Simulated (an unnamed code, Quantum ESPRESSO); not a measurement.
# Optical response of a layer of TeWSe (model structure), part 2 of 4

Aim: how much light one layer of TeWSe (model structure) absorbs, and at which energies. The structure is a model built here, which may or may not match a known phase. The cell is first relaxed with the unnamed code.

Quantum ESPRESSO 7.5; DFT, PBE, plane waves with norm-conserving potentials (PseudoDojo), scalar-relativistic, independent-particle optical response without local fields and without the non-local commutator.

So far: The starting structure; Relaxation.

### 3. Ground state

The self-consistent density comes first; it also tells whether there is a gap, which decides the occupations and the need for a Drude term.

This step: DFT, PBE, plane waves with norm-conserving potentials (PseudoDojo), scalar-relativistic, ground state (Quantum ESPRESSO 7.5).

The cell differs from the one that the last finished run ended in (c 30.708 → 19.587 Å).

Input file scf.in:

```
&control
  calculation = 'scf'
  prefix = 'x'
  outdir = './tmp'
  pseudo_dir = './'
  verbosity = 'high'
/
&system
  ibrav = 0
  nat = 3
  ntyp = 3
  ecutwfc = 70
  occupations = 'smearing'
  smearing = 'fd'
  degauss = 0.003675
  nbnd = 27
/
&electrons
  conv_thr = 1e-09
  electron_maxstep = 100
/
ATOMIC_SPECIES
  W 1.0 W.upf
  Te 1.0 Te.upf
  Se 1.0 Se.upf
CELL_PARAMETERS angstrom
  3.437336172776 0.000000002893 0.000000000000
  -1.718668088894 2.976820445524 0.000000000000
  0.000000000000 0.000000000000 19.586573580000
ATOMIC_POSITIONS crystal
  W 0.666666666667 0.333333333333 0.506353324800
  Te 0.000000000000 0.000000000000 0.410749162100
  Se 0.000000000000 0.000000000000 0.589250837900
K_POINTS automatic
  8 8 1 0 0 0
```

Started as:

```console
$ mpirun -n 4 pw.x -nk 4 -in scf.in
```

The program printed:

```text
for quantum simulation of materials; please cite

     using ibrav=0 with symmetry is DISCOURAGED, use correct ibrav instead

     G-vector sticks info
     --------------------
     sticks:   dense  smooth     PW     G-vecs:    dense   smooth      PW
     Sum         817     817    241               107033   107033   16569

     Using Slab Decomposition

     bravais-lattice index     =            0
     lattice parameter (alat)  =       6.4956  a.u.
     unit-cell volume          =    1352.4765 (a.u.)^3
     number of atoms/cell      =            3
     number of atomic types    =            3
     number of electrons       =        46.00
     number of Kohn-Sham states=           27
     kinetic-energy cutoff     =      70.0000  Ry
     charge density cutoff     =     280.0000  Ry
     scf convergence threshold =      1.0E-09
     mixing beta               =       0.7000
     number of iterations used =            8  plain     mixing
     Exchange-correlation= PBE
                           (   1   4   3   4   0   0   0)

     celldm(1)=   6.495624  celldm(2)=   0.000000  celldm(3)=   0.000000
     celldm(4)=   0.000000  celldm(5)=   0.000000  celldm(6)=   0.000000

     crystal axes: (cart. coord. in units of alat)
               a(1) = (   1.000000   0.000000   0.000000 )
               a(2) = (  -0.500000   0.866025   0.000000 )
               a(3) = (   0.000000   0.000000   5.698184 )

     reciprocal axes: (cart. coord. in units 2 pi/alat)
               b(1) = (  1.000000  0.577350 -0.000000 )
               b(2) = ( -0.000000  1.154701  0.000000 )
               b(3) = (  0.000000 -0.000000  0.175495 )

     ./W.upf
     Pseudo is Norm-conserving + core correction, Zval = 14.0
     Generated using ONCVPSP code by D. R. Hamann
     Using radial grid of 1396 points,  8 beta functions with:
                l(1) =   0
                l(2) =   0
                l(3) =   1
                l(4) =   1
                l(5) =   2
                l(6) =   2
                l(7) =   3
                l(8) =   3

     ./Te.upf
     Pseudo is Norm-conserving + core correction, Zval = 16.0
     Generated using ONCVPSP code by D. R. Hamann
     Using radial grid of 1294 points,  6 beta functions with:
                l(1) =   0
                l(2) =   0
                l(3) =   1
                l(4) =   1
                l(5) =   2
                l(6) =   2

     ./Se.upf
     Pseudo is Norm-conserving + core correction, Zval = 16.0
     Generated using ONCVPSP code by D. R. Hamann
     Using radial grid of 1214 points,  6 beta functions with:
                l(1) =   0
                l(2) =   0
                l(3) =   1
                l(4) =   1
                l(5) =   2
                l(6) =   2

     atomic species   valence    mass     pseudopotential
     W                14.00     1.00000     W ( 1.00)
     Te               16.00     1.00000     Te( 1.00)
     Se               16.00     1.00000     Se( 1.00)

      6 Sym. Ops. (no inversion) found

                                    s                        frac. trans.

     [... symmetry matrices left out ...]
   Cartesian axes

     site n.     atom                  positions (alat units)
         1        W      tau(   1) = (   0.5000000   0.2886751   2.8852944  )
         2        Te     tau(   2) = (   0.0000000   0.0000000   2.3405243  )
         3        Se     tau(   3) = (   0.0000000   0.0000000   3.3576596  )

   Crystallographic axes

     site n.     atom                  positions (cryst. coord.)
         1        W      tau(   1) = (  0.6666667  0.3333333  0.5063533  )
         2        Te     tau(   2) = (  0.0000000  0.0000000  0.4107492  )
         3        Se     tau(   3) = (  0.0000000  0.0000000  0.5892508  )

     number of k points=    10  Fermi-Dirac smearing, width (Ry)=  0.0037
                       cart. coord. in units 2pi/alat
        k(    1) = (   0.0000000   0.0000000   0.0000000), wk =   0.0312500
        k(    2) = (  -0.0000000   0.1443376   0.0000000), wk =   0.1875000
        k(    3) = (  -0.0000000   0.2886751   0.0000000), wk =   0.1875000
        k(    4) = (  -0.0000000   0.4330127   0.0000000), wk =   0.1875000
        k(    5) = (   0.0000000  -0.5773503   0.0000000), wk =   0.0937500
        k(    6) = (   0.1250000   0.2165064   0.0000000), wk =   0.1875000
        k(    7) = (   0.1250000   0.3608439   0.0000000), wk =   0.3750000
        k(    8) = (   0.1250000   0.5051815   0.0000000), wk =   0.3750000
        k(    9) = (   0.2500000   0.4330127   0.0000000), wk =   0.1875000
        k(   10) = (   0.2500000   0.5773503   0.0000000), wk =   0.1875000

                       cryst. coord.
        k(    1) = (   0.0000000   0.0000000   0.0000000), wk =   0.0312500
        k(    2) = (   0.0000000   0.1250000   0.0000000), wk =   0.1875000
        k(    3) = (   0.0000000   0.2500000   0.0000000), wk =   0.1875000
        k(    4) = (   0.0000000   0.3750000   0.0000000), wk =   0.1875000
        k(    5) = (   0.0000000  -0.5000000   0.0000000), wk =   0.0937500
        k(    6) = (   0.1250000   0.1250000   0.0000000), wk =   0.1875000
        k(    7) = (   0.1250000   0.2500000   0.0000000), wk =   0.3750000
        k(    8) = (   0.1250000   0.3750000   0.0000000), wk =   0.3750000
        k(    9) = (   0.2500000   0.2500000   0.0000000), wk =   0.1875000
        k(   10) = (   0.2500000   0.3750000   0.0000000), wk =   0.1875000

     Dense  grid:   107033 G-vectors     FFT dimensions: (  36,  36, 200)

     Initial potential from superposition of free atoms

     starting charge      45.9992, renormalised to      46.0000

     negative rho (up, down):  5.214E-05 0.000E+00
     Starting wfcs are   28 randomized atomic wfcs

     Self-consistent Calculation

     iteration #  1     ecut=    70.00 Ry     beta= 0.70
     Davidson diagonalization with overlap

------------------
     ethr =  1.00E-02,  avg # of iterations =  2.4

     Threshold (ethr) on eigenvalues was too large:
     Diagonalizing with lowered threshold

     Davidson diagonalization with overlap

------------------
     ethr =  2.12E-04,  avg # of iterations =  3.9

     negative rho (up, down):  1.018E-05 0.000E+00

     total energy              =    -603.88286188 Ry
     estimated scf accuracy    <       0.12602010 Ry

     iteration #  2     ecut=    70.00 Ry     beta= 0.70
     Davidson diagonalization with overlap

------------------
     ethr =  2.74E-04,  avg # of iterations =  8.0

     negative rho (up, down):  5.082E-06 0.000E+00

     total energy              =    -603.73820128 Ry
     estimated scf accuracy    <       1.67437596 Ry

     iteration #  3     ecut=    70.00 Ry     beta= 0.70
     Davidson diagonalization with overlap

------------------
     ethr =  2.74E-04,  avg # of iterations =  8.6

     negative rho (up, down):  1.397E-06 0.000E+00

     total energy              =    -603.93613528 Ry
     estimated scf accuracy    <       0.05741169 Ry

     iteration #  4     ecut=    70.00 Ry     beta= 0.70
     Davidson diagonalization with overlap

------------------
     ethr =  1.25E-04,  avg # of iterations =  2.9

     negative rho (up, down):  2.916E-07 0.000E+00

     total energy              =    -603.94053530 Ry
     estimated scf accuracy    <       0.05288874 Ry

     iteration #  5     ecut=    70.00 Ry     beta= 0.70
     Davidson diagonalization with overlap

------------------
     ethr =  1.15E-04,  avg # of iterations =  2.0

     total energy              =    -603.94752848 Ry
     estimated scf accuracy    <       0.00112102 Ry

     iteration #  6     ecut=    70.00 Ry     beta= 0.70
     Davidson diagonalization with overlap

------------------
     ethr =  2.44E-06,  avg # of iterations =  4.8

     total energy              =    -603.94780182 Ry
     estimated scf accuracy    <       0.00006636 Ry

     iteration #  7     ecut=    70.00 Ry     beta= 0.70
     Davidson diagonalization with overlap

------------------
     ethr =  1.44E-07,  avg # of iterations =  2.6

     total energy              =    -603.94781431 Ry
     estimated scf accuracy    <       0.00000514 Ry

     iteration #  8     ecut=    70.00 Ry     beta= 0.70
     Davidson diagonalization with overlap

------------------
     ethr =  1.12E-08,  avg # of iterations =  2.6

     total energy              =    -603.94781511 Ry
     estimated scf accuracy    <       0.00000049 Ry

     iteration #  9     ecut=    70.00 Ry     beta= 0.70
     Davidson diagonalization with overlap

------------------
     ethr =  1.07E-09,  avg # of iterations =  3.1

     total energy              =    -603.94781523 Ry
     estimated scf accuracy    <       0.00000001 Ry

     iteration # 10     ecut=    70.00 Ry     beta= 0.70
     Davidson diagonalization with overlap

------------------
     ethr =  2.56E-11,  avg # of iterations =  4.0

     total energy              =    -603.94781524 Ry
     estimated scf accuracy    <          2.6E-09 Ry

     iteration # 11     ecut=    70.00 Ry     beta= 0.70
     Davidson diagonalization with overlap

------------------
     ethr =  5.64E-12,  avg # of iterations =  2.0

     End of self-consistent calculation

          k = 0.0000 0.0000 0.0000 ( 13353 PWs)   bands (ev):

   -72.8532 -46.3795 -46.3795 -46.3377 -46.3377 -46.3215 -37.0638 -36.9956
   -36.9956 -35.5519 -35.5519 -35.4909 -35.4909 -35.4908 -12.8486 -11.3554
    -4.6334  -1.0513  -1.0487  -1.0487   0.2935   0.2935   0.9595   3.9662
     3.9662   4.7122   4.7123

     occupation numbers
     1.0000   1.0000   1.0000   1.0000   1.0000   1.0000   1.0000   1.0000
     1.0000   1.0000   1.0000   1.0000   1.0000   1.0000   1.0000   1.0000
     1.0000   1.0000   1.0000   1.0000   1.0000   1.0000   1.0000   0.0000
     0.0000   0.0000   0.0000

          k =-0.0000 0.1443 0.0000 ( 13409 PWs)   bands (ev):

   -72.8524 -46.3802 -46.3795 -46.3384 -46.3383 -46.3215 -37.0635 -37.0149
   -37.0008 -35.5518 -35.5484 -35.4912 -35.4905 -35.4877 -12.6595 -11.1931
    -4.3665  -1.7345  -1.1190  -0.9415   0.0461   0.0587   0.8934   3.5031
     3.7799   3.9722   4.6360

     occupation numbers
     1.0000   1.0000   1.0000   1.0000   1.0000   1.0000   1.0000   1.0000
     1.0000   1.0000   1.0000   1.0000   1.0000   1.0000   1.0000   1.0000
     1.0000   1.0000   1.0000   1.0000   1.0000   1.0000   1.0000   0.0000
     0.0000   0.0000   0.0000

     [... further k points left out ...]

     the Fermi energy is     1.8338 ev

!    total energy              =    -603.94781524 Ry
     estimated scf accuracy    <          1.8E-10 Ry
     smearing contrib. (-TS)   =      -0.00000000 Ry
     internal energy E=F+TS    =    -603.94781524 Ry

     The total energy is F=E-TS. E is the sum of the following terms:
     one-electron contribution =   -2609.97124436 Ry
     hartree contribution      =    1302.41042242 Ry
     xc contribution           =    -130.86369583 Ry
     ewald contribution        =     834.47670253 Ry

     convergence has been achieved in  11 iterations

     XML data file, charge density, pseudopotentials, collected wavefunctions

=------------------------------------------------------------------------------=
   JOB DONE.
=------------------------------------------------------------------------------=
```

This step gave:

```
total energy           : -603.9 Ry
gap on the k-mesh      : 1.649 eV
direct gap on the mesh : 1.649 eV
```

There is a gap, 1.65 eV on this mesh (points off the mesh can give less), so no carriers' term is needed.

(Continued in part 3 of 4.)

[Machine, clock, banner and «Message from routine» lines are left out of the logs.]

[Logs are printed without paths, hosts, clocks, repeated set-up lines and the standing remarks that a program may print on its own settings, such as how far it seeks lower states.]

[Hosts, paths, dates, database ids (printed as entryN), source tags and the programs' standing remarks are cut or masked in the printed files.]
